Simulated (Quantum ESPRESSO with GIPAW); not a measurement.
# 19F shielding of LiF under strain

GIPAW runs (PBEsol, plane-wave PAW from pslibrary 1.0.0 recipes, cutoffs 55 and 330 Ry, one 7×7×4 mesh for all shielding runs; Quantum ESPRESSO with GIPAW, a patched development version; no spin-orbit coupling, no macroscopic shape term) on LiF, space group P6_3mc before straining. The cell below is strained equally along all axes, and the atoms were let relax in pw.x at each strain but kept their fractional coordinates.

```
CELL_PARAMETERS angstrom
3.06094 0.00000 0.00000
-1.53047 2.65085 0.00000
0.00000 0.00000 4.80732
ATOMIC_POSITIONS crystal
F 0.66667 0.33333 0.49384
F 0.33333 0.66667 0.99384
Li 0.66667 0.33333 0.88115
Li 0.33333 0.66667 0.38115
```

The cell is a computed entry of the Materials Project; it need not be the form that is stable at ambient conditions.

The bonds are those of F (atom 1; bound to Li4). One row is withheld.

```
strain (%)  mean bond (Å)  σ_iso F (ppm)  σ_iso Li (ppm)
        -2         1.8147         356.54          80.184
      -1.5         1.8240         357.78          80.365
        -1         1.8333              ?               ?
         0         1.8518         361.43          80.892
      +0.5         1.8610         362.64          81.062
        +1         1.8703         363.85          81.230
        +2         1.8888         366.24          81.559
```

**Task.** Fit σ_iso of F against strain, judge whether a straight line is enough, and predict the withheld row at -1 %.

1. With n = 6: Σx = 0.000, Σy = 2168.48, Σx² = 11.5000, Σxy = 27.900.

2. Slope b = (nΣxy − ΣxΣy)/(nΣx² − (Σx)²) = 2.43 ppm per %, intercept a = (Σy − bΣx)/n = 361.41 ppm.

3. Residuals (run less line), in the order of the table: -0.02, +0.01, +0.02, +0.01, +0.01, -0.03 ppm. They bend in one sense; the largest is 0.3 % of the range of σ, so a line serves for most purposes and a parabola takes up the rest: σ = 361.43 + 2.424 x − 0.010 x², with residuals of 0.01 ppm or less.

4. At -1 % (inside the fitted range) the line gives 358.99 ppm and the parabola 359.00 ppm.

5. The run gives:

| strain (%) | mean bond (Å) | σ_iso F (ppm) | σ_iso Li (ppm) |
| --- | --- | --- | --- |
| -1 | 1.8333 | 359.00 | 80.543 |

Prediction less run: the line misses by -0.01 ppm, the parabola hits it to the digits shown. By the parabola, a strain of +1 % changes σ of F by +2.41 ppm and one of −1 % by -2.43 ppm; the mean slope is +2.43 ppm per %, or 1.3 ppm for 0.01 Å of mean bond length. The shift moves the opposite way, scaled by the slope of a reference line. Over the table σ of Li goes from 80.18 to 81.56 ppm. Zero strain is the database's lattice with relaxed atoms, not this functional's rest cell, and neither cutoff nor mesh was tested for the slopes. The omitted shape term, common to all sites, changes with strain too. This build of gipaw.x prints that it is not audited and that its numbers are no references by themselves.

Measured cost of this study's runs, whether or not they are used above (PBEsol, LiF, 4 atoms), all on 4 MPI ranks of Arm Neoverse V1, shared host:

| program | run | k-mesh | cutoff | runs | wall time |
| --- | --- | --- | --- | --- | --- |
| Quantum ESPRESSO's pw.x | SCF | 7×7×4 | 55 Ry | 8 | 4.2 to 5.3 s each |
| Quantum ESPRESSO's pw.x | relaxation of atoms | 6×6×4 | 50 Ry | 1 | 3.7 s |
| Quantum ESPRESSO's gipaw.x | NMR shieldings | 7×7×4 | 55 Ry | 7 | 56 to 58 s each |
| Quantum ESPRESSO's pw.x | relaxation of atoms | 7×7×4 | 50 Ry | 6 | 3.2 to 3.9 s each |

Each time is that of one step. Some steps read the files of earlier runs, which need not all be listed here.

[Banner, clock, file and message-heading lines were taken out of the pw.x and gipaw.x logs.]

[Logs are printed without paths, hosts, clocks, repeated set-up lines and the standing remarks that a program may print on its own settings, such as how far it seeks lower states.]

[Hosts, paths, dates, database ids (printed as entryN), source tags and the programs' standing remarks are cut or masked in the printed files.]

[This study's Quantum ESPRESSO runs used a patched development version (8.0dev).]
